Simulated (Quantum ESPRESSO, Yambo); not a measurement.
Two runs on NaCl (Fm-3m).

The database entry behind the starting cell differs from later determinations by our own check (an axis about 0.4 % short against later determinations), so it need not match the best structure at ambient conditions.

The structure is cubic, space group Fm-3m (No. 225). The conventional cell has a = 5.620 Å, b = 5.620 Å, c = 5.620 Å, α = 90.00°, β = 90.00°, γ = 90.00°. Nearest to Na lie 6 Cl at 2.81 Å. Nearest to Cl lie 6 Na at 2.81 Å. Farther neighbours and most contacts between anions are not listed.

```
Na Cl
1.0
     0.00000    2.81000    2.81000
     2.81000    0.00000    2.81000
     2.81000    2.81000    0.00000
Na Cl
1 1
Cartesian
  0.0000 0.0000 0.0000
  2.8100 2.8100 2.8100
```

The cell and positions come from the Crystallography Open Database and are kept as given unless a step says otherwise.

The first (Yambo, G0W0 on PBE, norm-conserving files, 4×4×4 mesh, 124 bands, screening to 142.9 eV, Godby-Needs plasmon pole) moved the gap on the mesh from 5.15 eV to 8.05 eV.

Question: What gap does the second give (Yambo, G0W0 on PBE, norm-conserving files, 4×4×4 mesh, 293 bands, screening to 217.7 eV, Godby-Needs plasmon pole)?

8.16 eV, that is +0.11 eV from the first. More bands and a higher cutoff deepen the correlation part, unequally for the two edges.

In the G0W0 run levels were corrected at 1 k point alone, so a gap called «on the mesh» is the least over those, and an edge elsewhere would be missed.

The 4×4×4 mesh is coarse for this cell, which bears on the long-range parts of exchange and screening.

Wall times in the study that this comes from, which may hold more runs than are used here (PBE, NaCl, 2 atoms, cutoff 76 Ry), all on 8 MPI ranks of Intel Xeon Platinum 8488C (Sapphire Rapids), shared host:

| program | run | k-mesh | bands | wall time |
| --- | --- | --- | --- | --- |
| Quantum ESPRESSO's pw.x | SCF | 6×6×6 | – | 3.5 s |
| Quantum ESPRESSO's pw.x | states at fixed density | 4×4×4 | 293 | 14 s |

Each time is that of one step. Some steps read the files of earlier runs, which need not all be listed here.

[Paths, hosts, dates, memory and timing lines, banners, echoed tables and standing remarks are left out of the program output.]

[Logs are printed without paths, hosts, clocks, repeated set-up lines and the standing remarks that a program may print on its own settings, such as how far it seeks lower states.]

[Runs of the session that timed out or met a known fault of the program may be left out.]

[Hosts, paths, dates, database ids (printed as entryN), source tags and the programs' standing remarks are cut or masked in the printed files.]

[This study's Quantum ESPRESSO runs used version 7.5.]
